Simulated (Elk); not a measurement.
# Cost against accuracy in the optics of C

Settings are changed, step by step, from a base run on C. The cell comes from an older database entry, whose edges can differ from later determinations, mostly by under a per cent.

Calculated with Elk 11.2.3 (patched build); DFT, PBEsol, all-electron APW+lo, Dirac cores, scalar-relativistic bands, independent-particle optical response without local fields.

The database entry behind the starting cell differs from later determinations by our own check (an axis about 1.2 % long against later determinations), so it need not match the best structure at ambient conditions.

## 1. Starting point

The structure is hexagonal, space group P6_3mc (No. 186). Conventional cell: a = 2.470 Å, b = 2.470 Å, c = 6.790 Å, α = 90.00°, β = 90.00°, γ = 120.00°. Nearest to C lie 3 C at 1.43 Å. C has 3 C at 1.43 Å nearest.

## 2. Ground state

The self-consistent density comes first; it also tells whether there is a gap, which decides the occupations and the need for a Drude term.

This step: DFT, PBEsol, all-electron APW+lo, Dirac cores, scalar-relativistic bands, ground state (Elk 11.2.3 (patched build)).

File elk.in:

```
tasks
  0
  120

xctype
  22

nempty
  10

lorbcnd
  .true.

rgkmax
  7.0

swidth
  0.0018375

maxscl
  100

epsengy
  1e-05

sppath
  './'

avec
  4.667623527774 0.000000000000 0.000000000000
  -2.333811763887 4.042280550354 0.000000000000
  0.000000000000 0.000000000000 12.831240386209

atoms
  1
  'C.in'
  4
  0.666666666667 0.333333333333 0.505000000000   0.000 0.000 0.000
  0.333333333333 0.666666666667 0.005000000000   0.000 0.000 0.000
  0.000000000000 0.000000000000 0.500000000000   0.000 0.000 0.000
  0.000000000000 0.000000000000 0.000000000000   0.000 0.000 0.000

ngridk
  9 9 3
```

Command:

```
$ OMP_NUM_THREADS=2 elk
```

Numbers of over 12 decimals in the logs are rounded to 6 here.

The log of the run:

```text
┌─────────────────────────┐
│ Elk code version 11.2.3 │
└─────────────────────────┘

All units are atomic (Hartree, Bohr, etc.)

┌─────────────────────────────────────────────────┐
│ Ground-state run starting from atomic densities │
└─────────────────────────────────────────────────┘

Lattice vectors :
   4.667623528       0.000000000       0.000000000
  -2.333811764       4.042280550       0.000000000
   0.000000000       0.000000000       12.83124039

Reciprocal lattice vectors :
   1.346120841      0.7771832297      -0.000000000
[...]
interstitial                :    7.823209391
 muffin-tins (core leakage)
  species : 1 (C)
[...]
atom 3                    :    4.043373983     (  0.2390754750E-03)
   atom 4                    :    4.043373983     (  0.2390754750E-03)
 total in muffin-tins        :    16.17679061
 total calculated charge     :    23.99912101
 total charge                :    24.00000000
 error                       :   0.8789944449E-03

┌──────────────────────────────┐
│ Self-consistent loop stopped │
└──────────────────────────────┘

Warning : core states of species 1 leak from the muffin-tin :   0.2391402058E-03

Wrote STATE.OUT
[key lines of the parts left out:]
total energy                :     -151.78940413744
```

Wall time 63 s (2 threads of AMD EPYC 9R45 (Zen 5), shared host); peak memory 0.11 GiB.

Numbers from this step:

```
total energy           : -151.8 Ha
Fermi energy           : 5.887 eV
DOS at the Fermi level : 0.4899 states/eV/cell
```

There are states at the Fermi level within the smearing, so the occupations stay smeared and the carriers get a Drude term.

## 3. Independent particles

The spectrum is a sum over vertical transitions between filled and empty bands at the fixed density, so many empty bands are needed.

This step: DFT, PBEsol, all-electron APW+lo, Dirac cores, scalar-relativistic bands, independent-particle optical response without local fields (Elk 11.2.3 (patched build)).

elk.in: that of step 2 with these lines changed.

```diff
@@ -1,4 +1,10 @@
 tasks
-  0
-  120
+  121
+
+optcomp
+  1 1
+  3 3
+
+intraband
+  .true.
 
@@ -17,9 +23,7 @@
 swidth
-  0.0018375
+  0.0110248
 
-maxscl
-  100
-
-epsengy
-  1e-05
+wplot
+  400 100 0
+  0.0 1.10248
```

Command:

```
$ OMP_NUM_THREADS=2 elk
```

The log of the run:

```text
┌─────────────────────────────────┐
│ Elk code version 11.2.3 started │
└─────────────────────────────────┘

Info(readinput): the functional depends on the density's gradient
 muffin-tin radial points multiplied by    2.00000
 (not where nrmtscf is given)

┌────────────────────┐
│ Current task : 121 │
└────────────────────┘
Info(checkmt): changed muffin-tin radius of species 1 (C) from   1.8000 to   1.3228

Info(findsymcrys): atomic basis shift (lattice) :
  0.3333333333      0.6666666667      0.4950000000
See GEOMETRY.OUT for new atomic positions

Info(dielectric):
 dielectric tensor written to EPSILON_ij.OUT
 optical conductivity written to SIGMA_ij.OUT
 plasma frequency written to PLASMA_ij.OUT
 for components
  i = 1, j = 1
  i = 3, j = 3

┌──────────────────┐
│ Elk code stopped │
└──────────────────┘
```

Elapsed: 1.4 s, on 2 threads; peak memory 0.03 GiB; 2.7 s of CPU time.

Numbers from this step:

- Drude plasma energy, first axis: 1.302 eV

Sum at mesh points, not converged in k. Table of Im ε by photon energy; read off at these points:

```csv
photon energy (eV),E ∥ x,E ∥ z
1.0,26.7,0.262
2.0,4.47,0.113
3.0,9.86,0.700
3.8,15.8,0.700
4.0,12.3,0.691
5.0,4.17,0.225
6.0,2.00,0.244
7.0,1.12,0.183
8.0,0.624,0.205
9.0,0.470,0.446
10.0,0.721,1.52
11.0,1.71,4.92
12.0,4.08,5.52
12.4,4.11,7.72
13.0,6.72,4.88
14.0,4.44,4.37
15.0,5.58,2.45
16.0,4.07,1.51
17.0,2.30,0.549
18.0,0.764,0.406
19.0,1.28,0.502
20.0,1.47,0.591
21.0,1.82,0.718
22.0,0.576,0.693
23.0,0.364,0.579
24.0,0.371,0.754
25.0,0.626,0.676
26.0,0.517,0.889
27.0,0.460,1.03
28.0,0.252,0.784
29.0,0.205,0.808
```

The Im ε (E ∥ x) has a distinct peak at 3.75 eV. 

## 4. Broadening, 0.5 eV

In Elk the same width broadens the lines, damps the carriers and smears the Fermi surface, so the Drude weight can move with it.

elk.in: that of step 3 with these lines changed.

```diff
@@ -23,3 +23,3 @@
 swidth
-  0.0110248
+  0.0183747
```

Command:

```
$ OMP_NUM_THREADS=2 elk
```

The log of the run:

```text
┌─────────────────────────────────┐
│ Elk code version 11.2.3 started │
└─────────────────────────────────┘

Info(readinput): the functional depends on the density's gradient
 muffin-tin radial points multiplied by    2.00000
 (not where nrmtscf is given)

┌────────────────────┐
│ Current task : 121 │
└────────────────────┘
Info(checkmt): changed muffin-tin radius of species 1 (C) from   1.8000 to   1.3228

Info(findsymcrys): atomic basis shift (lattice) :
  0.3333333333      0.6666666667      0.4950000000
See GEOMETRY.OUT for new atomic positions

Info(dielectric):
 dielectric tensor written to EPSILON_ij.OUT
 optical conductivity written to SIGMA_ij.OUT
 plasma frequency written to PLASMA_ij.OUT
 for components
  i = 1, j = 1
  i = 3, j = 3

┌──────────────────┐
│ Elk code stopped │
└──────────────────┘
```

It took 1.4 s on 2 threads; peak memory 0.03 GiB; 2.7 s of CPU time.

Read-outs, printed or worked out from the files:

| Quantity | Value |
| --- | --- |
| Drude plasma energy, first axis | 2.828 eV |

The Im ε, E ∥ x has structure finer than the step of the table below, so its rows give means over 1 eV, whole bins alone (the curve runs from 0.3 to 29.9 eV). Peaks (eV: height): broadening, 0.5 eV 3.8: 12.2, 13.4: 6.67, 15.4: 5.80.

The runs together, line E ∥ x. Im ε, E ∥ x against photon energy; means over each step:

```csv
photon energy (eV),base run,"broadening, 0.5 eV"
1,39.1,38.3
2,5.30,7.97
3,9.44,9.31
4,11.5,9.98
5,4.02,4.41
6,2.02,2.29
7,1.11,1.33
8,0.616,0.826
9,0.469,0.678
10,0.707,0.934
11,1.80,1.97
12,3.73,3.70
13,6.54,5.86
14,5.09,5.02
15,5.43,5.04
16,4.28,4.08
17,2.11,2.17
18,0.903,1.18
19,1.18,1.23
20,1.52,1.51
21,1.70,1.54
22,0.602,0.710
23,0.361,0.443
24,0.403,0.459
25,0.643,0.624
26,0.573,0.569
27,0.452,0.447
28,0.264,0.292
29,0.203,0.227
```

The Drude plasma energy along the first axis goes from 1.30 to 2.83 eV, at about the same cost with the bands' step included (this step alone took 1.4 s, against 1.4 s).

## 5. Another setting tried

In this try the input is made faulty on purpose, to show what that does.

elk.in: that of step 4 with these lines changed.

```diff
@@ -23,3 +23,3 @@
 swidth
-  0.0183747
+  0.0110248
 
@@ -27,3 +27,3 @@
   400 100 0
-  0.0 1.10248
+  0.0 30
```

Command:

```
$ OMP_NUM_THREADS=2 elk
```

The log of the run:

```text
┌─────────────────────────────────┐
│ Elk code version 11.2.3 started │
└─────────────────────────────────┘

Info(readinput): the functional depends on the density's gradient
 muffin-tin radial points multiplied by    2.00000
 (not where nrmtscf is given)

┌────────────────────┐
│ Current task : 121 │
└────────────────────┘
Info(checkmt): changed muffin-tin radius of species 1 (C) from   1.8000 to   1.3228

Info(findsymcrys): atomic basis shift (lattice) :
  0.3333333333      0.6666666667      0.4950000000
See GEOMETRY.OUT for new atomic positions

Info(dielectric):
 dielectric tensor written to EPSILON_ij.OUT
 optical conductivity written to SIGMA_ij.OUT
 plasma frequency written to PLASMA_ij.OUT
 for components
  i = 1, j = 1
  i = 3, j = 3

┌──────────────────┐
│ Elk code stopped │
└──────────────────┘
```

Elapsed: 1.4 s, on 2 threads; peak memory 0.03 GiB; 2.7 s of CPU time.

The run finished. A setting was moved off its sound value on purpose, so it serves as a test and not as the result.

The fault put into the input: the energy window typed in electronvolts.

The cure is to go back to the base run's input.

## 6. Ground state for the next step

The same ground state, with the settings of the next step.

This step: DFT, PBEsol, all-electron APW+lo, Dirac cores, scalar-relativistic bands, ground state (Elk 11.2.3 (patched build)).

elk.in: that of step 5 with these lines changed.

```diff
@@ -1,10 +1,4 @@
 tasks
-  121
-
-optcomp
-  1 1
-  3 3
-
-intraband
-  .true.
+  1
+  120
 
@@ -14,3 +8,3 @@
 nempty
-  10
+  24
 
@@ -23,7 +17,9 @@
 swidth
-  0.0110248
+  0.0018375
 
-wplot
-  400 100 0
-  0.0 30
+maxscl
+  100
+
+epsengy
+  1e-05
```

Command:

```
$ OMP_NUM_THREADS=2 elk
```

The log of the run:

```text
xchange                    :     -19.983694214669
 correlation                 :    -0.962897
 electron entropic           :    -0.12616356753487E-03
 total energy                :     -151.78940413501

Density of states at Fermi energy :    13.33172552
 (states/Hartree/unit cell)

Estimated indirect band gap :   0.8681005588E-03
 from k-point 12 to k-point 36
Estimated direct band gap   :   0.1177456832E-01
 at k-point 36

Charges :
 core                        :    8.000000000
 valence                     :    16.00000000
[...]
interstitial                :    7.823209389
 muffin-tins (core leakage)
  species : 1 (C)
[...]
atom 3                    :    4.043373984     (  0.2390754747E-03)
   atom 4                    :    4.043373984     (  0.2390754747E-03)
 total in muffin-tins        :    16.17679061
 total calculated charge     :    23.99912101
 total charge                :    24.00000000
 error                       :   0.8789944427E-03

┌──────────────────────────────┐
│ Self-consistent loop stopped │
└──────────────────────────────┘

Warning : core states of species 1 leak from the muffin-tin :   0.2391402056E-03

Wrote STATE.OUT
[key lines of the parts left out:]
total energy                :     -151.78940413500
```

It took 15 s on 2 threads; peak memory 0.15 GiB; 29 s of CPU time.

## 7. More empty states

How many empty bands does the window need?

This step: DFT, PBEsol, all-electron APW+lo, Dirac cores, scalar-relativistic bands, independent-particle optical response without local fields (Elk 11.2.3 (patched build)).

elk.in: that of step 6 with these lines changed.

```diff
@@ -1,4 +1,10 @@
 tasks
-  1
-  120
+  121
+
+optcomp
+  1 1
+  3 3
+
+intraband
+  .true.
 
@@ -17,9 +23,7 @@
 swidth
-  0.0018375
+  0.0110248
 
-maxscl
-  100
-
-epsengy
-  1e-05
+wplot
+  400 100 0
+  0.0 1.46997
```

Command:

```
$ OMP_NUM_THREADS=2 elk
```

The log of the run:

```text
┌─────────────────────────────────┐
│ Elk code version 11.2.3 started │
└─────────────────────────────────┘

Info(readinput): the functional depends on the density's gradient
 muffin-tin radial points multiplied by    2.00000
 (not where nrmtscf is given)

┌────────────────────┐
│ Current task : 121 │
└────────────────────┘
Info(checkmt): changed muffin-tin radius of species 1 (C) from   1.8000 to   1.3228

Info(findsymcrys): atomic basis shift (lattice) :
  0.3333333333      0.6666666667      0.4950000000
See GEOMETRY.OUT for new atomic positions

Info(dielectric):
 dielectric tensor written to EPSILON_ij.OUT
 optical conductivity written to SIGMA_ij.OUT
 plasma frequency written to PLASMA_ij.OUT
 for components
  i = 1, j = 1
  i = 3, j = 3

┌──────────────────┐
│ Elk code stopped │
└──────────────────┘
```

Elapsed: 6.1 s, on 2 threads; peak memory 0.03 GiB.

This step gave:

* centre of weight of the strongest loss peak in the window: 28.08 eV
* Drude plasma energy, first axis: 1.302 eV

The runs together, line E ∥ x. The Im ε, E ∥ x by photon energy; read off at these points:

```csv
photon energy (eV),base run,more empty states
1.0,26.7,27.0
2.0,4.47,4.49
3.0,9.86,9.86
3.8,15.8,15.7
4.0,12.3,12.3
5.0,4.17,4.15
6.0,2.00,2.00
7.0,1.12,1.12
8.0,0.624,0.624
9.0,0.470,0.470
10.0,0.721,0.720
11.0,1.71,1.72
12.0,4.08,4.08
13.0,6.72,6.71
13.5,8.15,8.15
14.0,4.44,4.46
15.0,5.58,5.58
16.0,4.07,4.08
17.0,2.30,2.30
18.0,0.764,0.764
19.0,1.28,1.27
20.0,1.47,1.47
21.0,1.82,1.82
22.0,0.576,0.577
23.0,0.364,0.363
24.0,0.371,0.371
25.0,0.626,0.626
26.0,0.517,0.519
27.0,0.460,0.460
28.0,0.252,0.252
29.0,0.205,0.205
```

The Drude plasma energy along the first axis stays at 1.30 eV, in 32 % of the base run's time with the bands' step included (this step alone took 6.1 s, against 1.4 s). Some of the saving comes from restarting its ground state from the converged density.

## 8. Runs side by side

Missteps, static runs and runs along another axis are left out of this table.

Times include the step that made the bands; memory is that of the last step alone.

Times are for 2 threads of AMD EPYC 9R45 (Zen 5), shared host. The series side by side:

```csv
no.,run,"Drude plasma energy, first axis (eV)",time,memory (GiB)
1,independent particles,1.302,64 s,0.03
2,"broadening, 0.5 eV",2.828,64 s,0.03
3,more empty states,1.302,21 s,0.03
```

## 9. Outcome

| Quantity | Value |
| --- | --- |
| Drude plasma energy, first axis | 1.30 eV |

What this shows: The Drude plasma energy along the first axis, missteps apart, moves most in “broadening, 0.5 eV” (+117 %). It changes by under 1 % in “more empty states”. Along x the bare Drude plasma energy is 1.3 eV; Re ε first rises through zero at 1.94 eV, higher, since interband strength adds to the carriers'. Im ε is 4.6 there, so the loss peak at that energy is weak. Across the runs of step 8 the Drude plasma energy, first axis runs from 1.30 eV (independent particles) to 2.83 eV (broadening, 0.5 eV), while the wall time spans a factor of 3.1. The carriers' damping of 0.3 eV is typed, not computed; at 0.8 eV the carriers give 2 % of Im ε along the first axis; the rest comes from the sum over bands, which at low energy also holds close bands and the noise of the mesh. In the base run the sum runs over mesh points 0.33 Å⁻¹ apart with no interpolation, so peaks are partly noise of the mesh, and the Drude plasma energy, a sum over the Fermi surface, isn't converged. Besides steps told in other documents, this task had 2 runs with a known fault of program or setting; those not told in a step above aren't shown.

[Machine, clock and banner lines and Python warnings are left out of the logs.]

[Logs are printed without paths, hosts, clocks, repeated set-up lines and the standing remarks that a program may print on its own settings, such as how far it seeks lower states.]

[Hosts, paths, dates, database ids (printed as entryN), source tags and the programs' standing remarks are cut or masked in the printed files.]
